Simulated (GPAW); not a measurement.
# KI (Pm-3m): changed settings of a GW run in GPAW

What do changed inputs do to GW on KI (Pm-3m)?

Method: LDA and many-body steps on it, plane waves, in GPAW 26.7.0.

## 1. The starting structure

The structure is cubic, space group Pm-3m (No. 221). The conventional cell has a = 4.291 Å, b = 4.291 Å, c = 4.291 Å, α = 90.00°, β = 90.00°, γ = 90.00°. Nearest to K lie 8 I at 3.72 Å. Nearest to I lie 8 K at 3.72 Å. Farther neighbours and most contacts between anions are not listed.

As a file:

```cif
data_structure
_symmetry_space_group_name_H-M 'Pm-3m'
_symmetry_Int_Tables_number 221
_cell_length_a 4.2912
_cell_length_b 4.2912
_cell_length_c 4.2912
_cell_angle_alpha 90.000
_cell_angle_beta 90.000
_cell_angle_gamma 90.000
_cell_volume 79.02
loop_
_atom_site_label
_atom_site_type_symbol
_atom_site_symmetry_multiplicity
_atom_site_Wyckoff_symbol
_atom_site_fract_x
_atom_site_fract_y
_atom_site_fract_z
_atom_site_occupancy
K1 K 1 a 0.00000 0.00000 0.00000 1
I1 I 1 b 0.50000 0.50000 0.50000 1
```

The cell and positions are those that the Materials Project relaxed with its own functionals (PBE, PBE+U or r2SCAN), kept fixed. This is not the form that KI usually takes at ambient conditions. Spin-orbit coupling is left out unless a step names it.

## 2. Base

This step: GPAW 26.7.0; G0W0 on LDA, plane waves, PAW.

Now the one-shot GW correction: screening in the RPA, then the self-energy of the levels asked for.

run.py reads:

```python
import json
import numpy as np
from gpaw.mpi import world
from gpaw.response.g0w0 import G0W0

gw = G0W0('full.gpw',
    filename='gw',
    kpts=[0, 7],
    bands=(6, 10),
    ecut=48,
    nbands=59,
    integrate_gamma='WS',
    ppa=True)
gw.calculate()
res = {mode: {k: v for k, v in r.items() if k != 'sigma_eskwn'}
       for mode, r in gw.all_results.items()}

if world.rank == 0:
    with open('result.json', 'w') as f:
        json.dump(res, f, default=lambda x: x.tolist())
```

On the command line:

```bash
$ mpirun -n 4 gpaw python run.py
```

Numbers of over 12 decimals in the logs are rounded to 6 here.

Log:

```text
Using integrator: PointIntegrator
FrequencyGridDescriptor(from 0.000+0.000j to 0.000+27.211j eV, 2 points)
Nonperiodic BCs:  [False False False]
Using integrator: PointIntegrator
FrequencyGridDescriptor(from 0.000+0.000j to 0.000+27.211j eV, 2 points)
Nonperiodic BCs:  [False False False]
  ___  _ _ _
 |   || | | |
 | | || | | |
 |__ ||_____|
 |___|

BZ k-points: Symmetries present (total): 48

  [... matrices ...]
64 k-points: 4 x 4 x 4 Monkhorst-Pack grid + [1/8,1/8,1/8]
10 k-points in the irreducible part of the Brillouin zone
       k-points in crystal coordinates                weights
   0:     0.00000000    0.00000000    0.00000000          1/64
   1:     0.25000000    0.00000000    0.00000000          6/64
   2:     0.25000000    0.25000000    0.00000000         12/64
   3:     0.25000000    0.25000000    0.25000000          8/64
   4:     0.50000000    0.00000000    0.00000000          3/64
   5:     0.50000000    0.25000000    0.00000000         12/64
   6:     0.50000000    0.25000000    0.25000000         12/64
   7:     0.50000000    0.50000000    0.00000000          3/64
   8:     0.50000000    0.50000000    0.25000000          6/64
   9:     0.50000000    0.50000000    0.50000000          1/64

Distributing spins, k-points and bands (1 x 2 x 4) over 4 processes
Number of blocks: 1

Quasi particle states:
k-points (IBZ indices): [0, 7]
Band range: (6, 10)
  [... matrices ...]
Computational parameters:
Plane wave cut-off: 48 eV
Number of bands: 59
Coulomb cutoff: None
Broadening: 0.1 eV

fxc modes: GW
Kernel: RPA
Using Godby-Needs plasmon-pole approximation:
  Fitting energy: i*E0, E0 = 1.000 Hartree
Summing all q:

Calculating screened Coulomb potential
No Coulomb truncation
FrequencyGridDescriptor(from 0.000+0.000j to 0.000+27.211j eV, 2 points)
Removing empty qpoint cache files...

Calculating chi0 body with:
    Ground state adapter containing:
    Number of spins: 1
    Number of kpoints: 64
    Number of irreducible kpoints: 10
    Number of completely occupied states: 8
    Number of partially occupied states: 8
    Occupied states memory: 1.130493 M / cpu

    Linear response parametrization:
    q_c: [0.0, 0.0, 0.0]
    Number of frequency points: 2
    Planewave cutoff: 48.0
    Number of bands: 59
    Number of planewaves: 57
    Broadening (eta): 1e-06
    comm.size: 4
    kncomm.size: 4
    blockcomm.size: 1

    Memory estimate of potentially large arrays:
        chi0_wGG: 0.099152 M / cpu
Integrating chi0 body.

Symmetries of q_c:
    Direct symmetries (Uq -> q): 48
    Indirect symmetries (TUq -> q): 0
In total 48 allowed symmetries.

  [... matrices ...]
10 groups of equivalent kpoints. 84.375% reduction.

Integral kind: response function
Integrating chi0 head and wings.

Symmetries of q_c:
    Direct symmetries (Uq -> q): 48
    Indirect symmetries (TUq -> q): 0
In total 48 allowed symmetries.

  [... matrices ...]
10 groups of equivalent kpoints. 84.375% reduction.

Integral kind: response function wings

Calculating chi0 body with:
    Ground state adapter containing:
    Number of spins: 1
    Number of kpoints: 64
    Number of irreducible kpoints: 10
    Number of completely occupied states: 8
    Number of partially occupied states: 8
    Occupied states memory: 1.130493 M / cpu

[... the further q-points ...]

Results:
f:      Occupation numbers
eps:     KS-eigenvalues [eV]
vxc:     KS vxc [eV]
exx:     Exact exchange [eV]
sigma:   Self-energies [eV]
dsigma:  Self-energy derivatives
Z:       Renormalization factors
qp:      QP-energies [eV]

k-point 0 (0): (0.000, 0.000, 0.000)                GW
band       f     eps     vxc     exx   sigma  dsigma       Z      qp
                                                                   GW
   6   1.000   1.234 -14.462 -17.222   1.872  -0.224   0.817   0.507
   7   1.000   1.234 -14.462 -17.222   1.872  -0.224   0.817   0.508
   8   0.000   4.599  -9.372  -5.125  -2.976  -0.176   0.851   5.680
   9   0.000   6.168  -8.356  -3.816  -3.025  -0.179   0.848   7.453

k-point 1 (7): (0.500, 0.500, 0.000)                GW
band       f     eps     vxc     exx   sigma  dsigma       Z      qp
                                                                   GW
   6   1.000  -0.140 -12.964 -16.278   2.081  -0.241   0.806  -1.135
   7   1.000   1.603 -14.958 -17.579   1.837  -0.221   0.819   0.961
   8   0.000   5.270  -8.069  -3.832  -2.998  -0.177   0.850   6.322
   9   0.000   7.097  -9.798  -4.868  -3.088  -0.181   0.847   8.657
```

Run time: 15 s. Hardware: 4 MPI ranks of Arm Neoverse V1, shared host; peak memory 1.1 GiB; 60 s of CPU time.

Numbers from this step:

| Item | Value |
| --- | --- |
| G0W0 gap on the points computed | 4.719 eV |
| least direct G0W0 gap on the computed points | 5.173 eV |
| Z at the valence top | 0.8191 |
| Z at the conduction bottom | 0.8507 |
| starting gap on the mesh | 2.996 eV |
| k of the valence top | 0.5, 0.5, 0 |
| k of the conduction bottom | 0, 0, 0 |

The gap on the mesh goes from 3.00 eV to 4.72 eV, a correction of +1.72 eV.

## 3. Treatment of q = 0

run.py, as its differences from that of step 2:

```diff
@@ -9,5 +9,5 @@
     bands=(6, 10),
-    ecut=48,
-    nbands=59,
-    integrate_gamma='WS',
+    ecut=64,
+    nbands=91,
+    integrate_gamma='reciprocal',
     ppa=True)
```

On the command line:

```bash
$ mpirun -n 4 gpaw python run.py
```

Log:

```text
Using integrator: PointIntegrator
FrequencyGridDescriptor(from 0.000+0.000j to 0.000+27.211j eV, 2 points)
Nonperiodic BCs:  [False False False]
Using integrator: PointIntegrator
FrequencyGridDescriptor(from 0.000+0.000j to 0.000+27.211j eV, 2 points)
Nonperiodic BCs:  [False False False]
  ___  _ _ _
 |   || | | |
 | | || | | |
 |__ ||_____|
 |___|

BZ k-points: Symmetries present (total): 48

  [... matrices ...]
64 k-points: 4 x 4 x 4 Monkhorst-Pack grid + [1/8,1/8,1/8]
10 k-points in the irreducible part of the Brillouin zone
       k-points in crystal coordinates                weights
   0:     0.00000000    0.00000000    0.00000000          1/64
   1:     0.25000000    0.00000000    0.00000000          6/64
   2:     0.25000000    0.25000000    0.00000000         12/64
[...]
8:     0.50000000    0.50000000    0.25000000          6/64
   9:     0.50000000    0.50000000    0.50000000          1/64

Distributing spins, k-points and bands (1 x 2 x 4) over 4 processes
Number of blocks: 1

Quasi particle states:
k-points (IBZ indices): [0, 7]
Band range: (6, 10)
  [... matrices ...]
Computational parameters:
Plane wave cut-off: 64 eV
Number of bands: 91
Coulomb cutoff: None
Broadening: 0.1 eV

fxc modes: GW
Kernel: RPA
Using Godby-Needs plasmon-pole approximation:
  Fitting energy: i*E0, E0 = 1.000 Hartree
Summing all q:

Calculating screened Coulomb potential
No Coulomb truncation
FrequencyGridDescriptor(from 0.000+0.000j to 0.000+27.211j eV, 2 points)
Removing empty qpoint cache files...

Calculating chi0 body with:
    Ground state adapter containing:
    Number of spins: 1
    Number of kpoints: 64
    Number of irreducible kpoints: 10
    Number of completely occupied states: 8
    Number of partially occupied states: 8
[...]
Number of frequency points: 2
    Planewave cutoff: 64.0
    Number of bands: 91
    Number of planewaves: 81
    Broadening (eta): 1e-06
    comm.size: 4
    kncomm.size: 4
    blockcomm.size: 1

    Memory estimate of potentially large arrays:
        chi0_wGG: 0.200226 M / cpu
Integrating chi0 body.

Symmetries of q_c:
    Direct symmetries (Uq -> q): 48
    Indirect symmetries (TUq -> q): 0
In total 48 allowed symmetries.

  [... matrices ...]
10 groups of equivalent kpoints. 84.375% reduction.

Integral kind: response function
Integrating chi0 head and wings.

Symmetries of q_c:
    Direct symmetries (Uq -> q): 48
    Indirect symmetries (TUq -> q): 0
In total 48 allowed symmetries.

  [... matrices ...]
10 groups of equivalent kpoints. 84.375% reduction.

Integral kind: response function wings

Calculating chi0 body with:
    Ground state adapter containing:
    Number of spins: 1
    Number of kpoints: 64
    Number of irreducible kpoints: 10
    Number of completely occupied states: 8
    Number of partially occupied states: 8
    Occupied states memory: 1.130493 M / cpu

    Linear response parametrization:
[... the further q-points ...]

Results:
f:      Occupation numbers
eps:     KS-eigenvalues [eV]
vxc:     KS vxc [eV]
exx:     Exact exchange [eV]
sigma:   Self-energies [eV]
dsigma:  Self-energy derivatives
Z:       Renormalization factors
qp:      QP-energies [eV]

k-point 0 (0): (0.000, 0.000, 0.000)                GW
band       f     eps     vxc     exx   sigma  dsigma       Z      qp
                                                                   GW
   6   1.000   1.234 -14.462 -17.222   1.631  -0.226   0.816   0.313
   7   1.000   1.234 -14.462 -17.222   1.631  -0.226   0.816   0.312
   8   0.000   4.599  -9.372  -5.125  -3.006  -0.174   0.852   5.656
[...]
k-point 1 (7): (0.500, 0.500, 0.000)                GW
band       f     eps     vxc     exx   sigma  dsigma       Z      qp
                                                                   GW
[...]
8   0.000   5.270  -8.069  -3.832  -3.042  -0.175   0.851   6.286
   9   0.000   7.097  -9.798  -4.868  -3.155  -0.181   0.847   8.601
```

Wall time 21 s (4 MPI ranks); peak memory 1.1 GiB; 84 s of CPU time.

This step gave:

```
G0W0 gap on the points computed              : 4.897 eV
least direct G0W0 gap on the computed points : 5.343 eV
Z at the valence top                         : 0.8175
Z at the conduction bottom                   : 0.8516
starting gap on the mesh                     : 2.996 eV
k of the valence top                         : 0.5, 0.5, 0
k of the conduction bottom                   : 0, 0, 0
```

Against G0W0 in GPAW (4×4×4 mesh, 59 bands, screening to 48 eV, Godby-Needs plasmon pole), the gap moves by +0.178 eV.

## 4. Response cutoff of 2 eV

run.py, as its differences from that of step 3:

```diff
@@ -9,5 +9,5 @@
     bands=(6, 10),
-    ecut=64,
-    nbands=91,
-    integrate_gamma='reciprocal',
+    ecut=2,
+    nbands=28,
+    integrate_gamma='WS',
     ppa=True)
```

On the command line:

```bash
$ mpirun -n 4 gpaw python run.py
```

Log:

```text
Using integrator: PointIntegrator
FrequencyGridDescriptor(from 0.000+0.000j to 0.000+27.211j eV, 2 points)
Nonperiodic BCs:  [False False False]
Using integrator: PointIntegrator
FrequencyGridDescriptor(from 0.000+0.000j to 0.000+27.211j eV, 2 points)
Nonperiodic BCs:  [False False False]
  ___  _ _ _
 |   || | | |
 | | || | | |
 |__ ||_____|
 |___|

BZ k-points: Symmetries present (total): 48

  [... matrices ...]
64 k-points: 4 x 4 x 4 Monkhorst-Pack grid + [1/8,1/8,1/8]
10 k-points in the irreducible part of the Brillouin zone
       k-points in crystal coordinates                weights
   0:     0.00000000    0.00000000    0.00000000          1/64
   1:     0.25000000    0.00000000    0.00000000          6/64
   2:     0.25000000    0.25000000    0.00000000         12/64
[...]
8:     0.50000000    0.50000000    0.25000000          6/64
   9:     0.50000000    0.50000000    0.50000000          1/64

Distributing spins, k-points and bands (1 x 2 x 4) over 4 processes
Number of blocks: 1

Quasi particle states:
k-points (IBZ indices): [0, 7]
Band range: (6, 10)
  [... matrices ...]
Computational parameters:
Plane wave cut-off: 2 eV
Number of bands: 28
Coulomb cutoff: None
Broadening: 0.1 eV

fxc modes: GW
Kernel: RPA
Using Godby-Needs plasmon-pole approximation:
  Fitting energy: i*E0, E0 = 1.000 Hartree
Summing all q:

Calculating screened Coulomb potential
No Coulomb truncation
FrequencyGridDescriptor(from 0.000+0.000j to 0.000+27.211j eV, 2 points)
Removing empty qpoint cache files...

Calculating chi0 body with:
    Ground state adapter containing:
    Number of spins: 1
    Number of kpoints: 64
    Number of irreducible kpoints: 10
    Number of completely occupied states: 8
    Number of partially occupied states: 8
    Occupied states memory: 1.130493 M / cpu

    Linear response parametrization:
    q_c: [0.0, 0.0, 0.0]
    Number of frequency points: 2
    Planewave cutoff: 2.0
    Number of bands: 28
    Number of planewaves: 1
    Broadening (eta): 1e-06
    comm.size: 4
    kncomm.size: 4
    blockcomm.size: 1

    Memory estimate of potentially large arrays:
        chi0_wGG: 3.0517578125e-05 M / cpu
Integrating chi0 body.

Symmetries of q_c:
    Direct symmetries (Uq -> q): 48
    Indirect symmetries (TUq -> q): 0
In total 48 allowed symmetries.

  [... matrices ...]
10 groups of equivalent kpoints. 84.375% reduction.

Integral kind: response function
Integrating chi0 head and wings.

Symmetries of q_c:
    Direct symmetries (Uq -> q): 48
    Indirect symmetries (TUq -> q): 0
In total 48 allowed symmetries.

  [... matrices ...]
10 groups of equivalent kpoints. 84.375% reduction.

Integral kind: response function wings

Calculating chi0 body with:
    Ground state adapter containing:
    Number of spins: 1
    Number of kpoints: 64
    Number of irreducible kpoints: 10
    Number of completely occupied states: 8
    Number of partially occupied states: 8
    Occupied states memory: 1.130493 M / cpu

    Linear response parametrization:
    q_c: [0.25, 0.0, 0.0]
    Number of frequency points: 2
    Planewave cutoff: 2.0
    Number of bands: 28
    Number of planewaves: 1
    Broadening (eta): 1e-06
    comm.size: 4
    kncomm.size: 4
    blockcomm.size: 1

    Memory estimate of potentially large arrays:
        chi0_wGG: 3.0517578125e-05 M / cpu
Integrating chi0 body.

Symmetries of q_c:
    Direct symmetries (Uq -> q): 8
    Indirect symmetries (TUq -> q): 0
In total 8 allowed symmetries.

  [... matrices ...]
24 groups of equivalent kpoints. 62.5% reduction.

Integral kind: response function

[... 3 further calls ...]

--- the script ended with ---
ValueError: zero-size array to reduction operation maximum which has no identity
```

Elapsed: 15 s, on 4 MPI ranks; peak memory 0.94 GiB.

The run stopped with an error after 15 s.

The program's words: ValueError: zero-size array to reduction operation maximum which has no identity

The fault put into this input: response cutoff of 2 eV.

## 5. The runs together

Times are wall times on 4 MPI ranks of Arm Neoverse V1, shared host, good to a factor of about two.

```
               run   mesh  bands  screening cutoff (eV)  DFT gap (eV)  gap on the mesh (eV)  direct (eV)  time
              base  4×4×4     59                     48         2.996                 4.719        5.173  15 s
treatment of q = 0  4×4×4     91                     64         2.996                 4.897        5.343  21 s
```

## 6. Results

- base: 4.719 eV
- treatment of q = 0: 4.897 eV
- known limits: not at the basis limit; no spin-orbit coupling

What this shows: Treatment of q = 0: +0.178 eV against base (keys changed: ecut_chi, nbands and integrate_gamma; the shift is their joint effect). Bands and cutoff are finite, so the gap is not at the basis limit. The miss can reach some tenths of an eV and take either sign; the mesh is an error of its own. These stock PAW sets were not made for GW; the filled d or f shell of I lies in the frozen core, which bears on start and correction. In the G0W0 runs levels were corrected at 2 k points alone, so a gap called «on the mesh» is the least over those, and an edge elsewhere would be missed. The many-body steps are scalar-relativistic: spin-orbit coupling is not in them.

[Paths, hosts, dates, memory and timing lines, banners, echoed tables and standing remarks are left out of the program output.]

[Logs are printed without paths, hosts, clocks, repeated set-up lines and the standing remarks that a program may print on its own settings, such as how far it seeks lower states.]

[Runs of the session that timed out or met a known fault of the program may be left out.]

[Hosts, paths, dates, database ids (printed as entryN), source tags and the programs' standing remarks are cut or masked in the printed files.]
